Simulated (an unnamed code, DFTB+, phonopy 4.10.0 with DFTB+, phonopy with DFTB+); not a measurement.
# LiHg (Pm-3m): cheap methods against DFT phonons, part 3 of 3

Aim: how near do cheap force models come to DFT for the phonons of LiHg (Pm-3m)?

unnamed code; DFT PBEsol, scalar-relativistic, plane waves, PAW (first level; the others are named where they enter).

So far, highest frequency (cm⁻¹): step 7 (from forces to phonons, DFTB+ GFN1-xTB) 332; step 11 (cell volume +99.4 %) 84.

The database entry behind the starting cell differs from later determinations by our own check (0.1 to 0.3 % short, probably kX units), so it need not match the best structure at ambient conditions.

## 12. Side by side: unnamed-code PBEsol and DFTB+ GFN1-xTB (own cell)

Modes are paired by rank here, not by symmetry.

Worked out from the results:

```
root-mean-square difference             : 271.7 cm⁻¹
largest difference                      : 422.6 cm⁻¹
root-mean-square difference on the path : 236.9 cm⁻¹
largest difference on the path          : 330.3 cm⁻¹
```

The 12 of 21 modes that differ most. Frequencies side by side:

```csv
q (reciprocal lattice),mode,unnamed-code PBEsol (cm⁻¹),DFTB+ GFN1-xTB (own cell) (cm⁻¹)
0 0 0,4,275.1,-147.5
0 0 0,5,275.1,-147.5
0 0 0,6,275.1,-147.5
0 0 0.3333,4,291.1,-29.85
0 0 0.3333,5,291.1,-5.7
0 0 0.3333,6,314.3,32.34
0 0.3333 0.3333,4,281.2,-34.34
0 0.3333 0.3333,5,302.7,28.84
0 0.3333 0.3333,6,307.8,31.88
0.3333 0.3333 0.3333,4,305.5,25.58
0.3333 0.3333 0.3333,5,313.9,28.54
0.3333 0.3333 0.3333,6,313.9,28.54
```

Lines: unnamed-code PBEsol. Phonon branches along the path, in cm⁻¹:

```csv
point,branch 1,branch 2,branch 3,branch 4,branch 5,branch 6
Γ,0,0,0,275,275,275
halfway,40,40,49,286,286,302
X,53,53,66,296,296,326
halfway,42,49,54,284,300,315
M,22,22,56,271,304,304
halfway,31,48,57,285,298,304
Γ,0,0,0,275,275,275
halfway,48,48,52,298,302,302
R,62,62,62,331,331,331
halfway,45,48,58,295,308,316
X,53,53,66,296,296,326
R,62,62,62,331,331,331
halfway,49,49,59,302,317,317
M,22,22,56,271,304,304
```

The same for DFTB+ GFN1-xTB (own cell):

```csv
point,branch 1,branch 2,branch 3,branch 4,branch 5,branch 6
Γ,-148,-148,-148,0,0,0
X,-143,-143,-34,-34,39,84
M,-142,-85,-85,-36,40,40
Γ,-148,-148,-148,0,0,0
R,-161,-161,-161,37,37,37
X,-143,-143,-34,-34,39,84
R,-161,-161,-161,37,37,37
M,-142,-85,-85,-36,40,40
```

The first set of phonon branches as a text plot (rows in cm⁻¹):

```
    321 |     *******                     *********************
    300 |   *******************       *****       ********  ** **
    280 |*****     *******************                        ***
    259 |
    239 |
    218 |
    198 |
    177 |
    157 |
    136 |
    115 |
     95 |
     74 |      **                                       **
     54 |   *******************      ****************************
     33 |  **       *** *********   ****                      ***
     13 |**            **      *** **
     -8 |                         *
    -28 |
    -49 |
    -69 |
    -90 |
   -110 |
   -131 |
   -151 |
         Γ      X      M          Γ            R         R      M
```

Differences on the mesh leave out the acoustic modes at Γ and count each listed wavevector once.

The largest difference on the solved modes is 422.6 cm⁻¹, 128 % of the first level's highest frequency, between 275 and 148i cm⁻¹ as paired by rank.

## 13. Relaxing the cell, DFTB+ GFN2-xTB

A level has its own equilibrium cell, which is sought here; levels that aren't relaxed below take the first one's cell. Extended tight binding keeps a minimal basis and fitted matrix elements, to save cost against DFT; its parameters were fitted to molecules.

This step: GFN2-xTB tight binding, periodic (DFTB+ 25.1).

relax.py

```python
import os
import numpy as np
from ase.io import read, write
from ase.units import Rydberg
from ase.calculators.dftb import Dftb
from ase.constraints import FixSymmetry
from ase.optimize import BFGS
from ase.filters import FrechetCellFilter

def calculator(label):
    return Dftb(label=label, directory=label, kpts={'size': (12, 12, 12), 'gamma': True}, Hamiltonian_='xTB', Hamiltonian_Method='GFN2-xTB', Hamiltonian_SCCTolerance=1e-8, Hamiltonian_MaxSCCIterations=200, Hamiltonian_Filling='Fermi { Temperature [K] = 1160 }', Hamiltonian_Mixer='Broyden { MixingParameter = 0.1 }')

atoms = read('POSCAR')
atoms.set_constraint(FixSymmetry(atoms))
atoms.calc = calculator('relax')
opt = BFGS(FrechetCellFilter(atoms), trajectory='relax.traj')
if not opt.run(fmax=0.002, steps=60):
    raise RuntimeError('relaxation not converged')
print('cell', atoms.cell.cellpar().round(4), 'volume per atom', round(atoms.get_volume() / len(atoms), 4))
atoms.set_constraint()
if not os.environ.get('OMPI_COMM_WORLD_RANK', '0').strip('0'):
    write('POSCAR_relaxed', atoms, format='vasp', direct=True, parallel=False)
```

POSCAR

```
Li Hg
 1.0000000000000000
     3.2572816512627507   -0.0000000000000000    0.0000000000000000
    -0.0000000000000000    3.2572816512627507    0.0000000000000000
     0.0000000000000000    0.0000000000000000    3.2572816512627507
 Li  Hg 
   1   1
Direct
 -0.0000000000000000 -0.0000000000000000 -0.0000000000000000
  0.5000000000000000  0.5000000000000000  0.5000000000000000
```

On the command line:

```console
OMP_NUM_THREADS=2 python relax.py
```

The log of the run:

```text

```

The run was cut off at its time limit.

The time allotted to this level ran out, so this level gives no phonons.

## 14. The ladder

Results are set side by side.

No LO-TO term in any row. Ladder, by row:

```csv
level,volume (Å³/atom),highest (cm⁻¹),mean of the real modes (cm⁻¹),"deepest imaginary point, path included (cm⁻¹; 0: none)",zero-point energy (eV/cell),CPU time (s)
unnamed-code PBEsol,17.28,330.9,174.3,0,0.06481,255.3
DFTB+ GFN1-xTB,17.28,332.4,157.7,0,0.05866,–
DFTB+ GFN1-xTB (own cell),34.46,84,30.2,-161.5,–,–
```

The highest mode spans 84.0 to 332.4 cm⁻¹ over the rows.

## 15. What came out

| Property | Result |
| --- | --- |
| space group after relaxation | Pm-3m |
| volume per atom | 17.3 Å³ |
| highest optical zone-centre mode (no LO-TO term) (first level) | 275.1 cm⁻¹ |
| lowest mode on the q mesh (acoustic ones at the zone centre apart) (first level) | 32.5 cm⁻¹ |
| zero-point energy per atom (first level) | 32.4 meV |
| heat capacity at 300 K (first level) | 22.9 J/(mol atoms K) |
| highest frequency, unnamed-code PBEsol | 330.9 cm⁻¹ |
| highest frequency, DFTB+ GFN1-xTB | 332.4 cm⁻¹ |
| highest frequency, DFTB+ GFN1-xTB (own cell) | 84 cm⁻¹ |

In words: In the first level's cell, DFTB+ GFN1-xTB misses unnamed-code PBEsol by 11 % of its highest frequency (root mean square). Each in its own relaxed cell, DFTB+ GFN1-xTB misses unnamed-code PBEsol by 82 % of its highest frequency (root mean square). With unnamed-code PBEsol, LiHg is stable on the wavevectors solved, and its spectrum reaches 331 cm⁻¹. Imaginary modes count as negative numbers here; near zero a small change of the force constants moves a frequency far, so these shares overstate differences in soft modes and another measure could rank the levels otherwise. Where modes are paired by rank, a crossing of modes can hide larger changes than these shares show. No phonons were obtained from DFTB+ GFN2-xTB. On stability, DFTB+ GFN1-xTB (own cell) disagrees with the reference. Fitted and semiempirical models are trusted only near the systems that they were fitted to. These are harmonic frequencies at zero temperature: anharmonic shifts and linewidths and thermal expansion are left out. Spin-orbit coupling is left out, which can matter for the heavy elements here. In a metal the frequencies hang on the k mesh and the smearing, most of all near Kohn anomalies.

[Host names and launcher messages were left out of these logs when they were recorded.]

[Logs are printed without paths, hosts, clocks, repeated set-up lines and the standing remarks that a program may print on its own settings, such as how far it seeks lower states.]

[Hosts, paths, dates, database ids (printed as entryN), source tags and the programs' standing remarks are cut or masked in the printed files.]
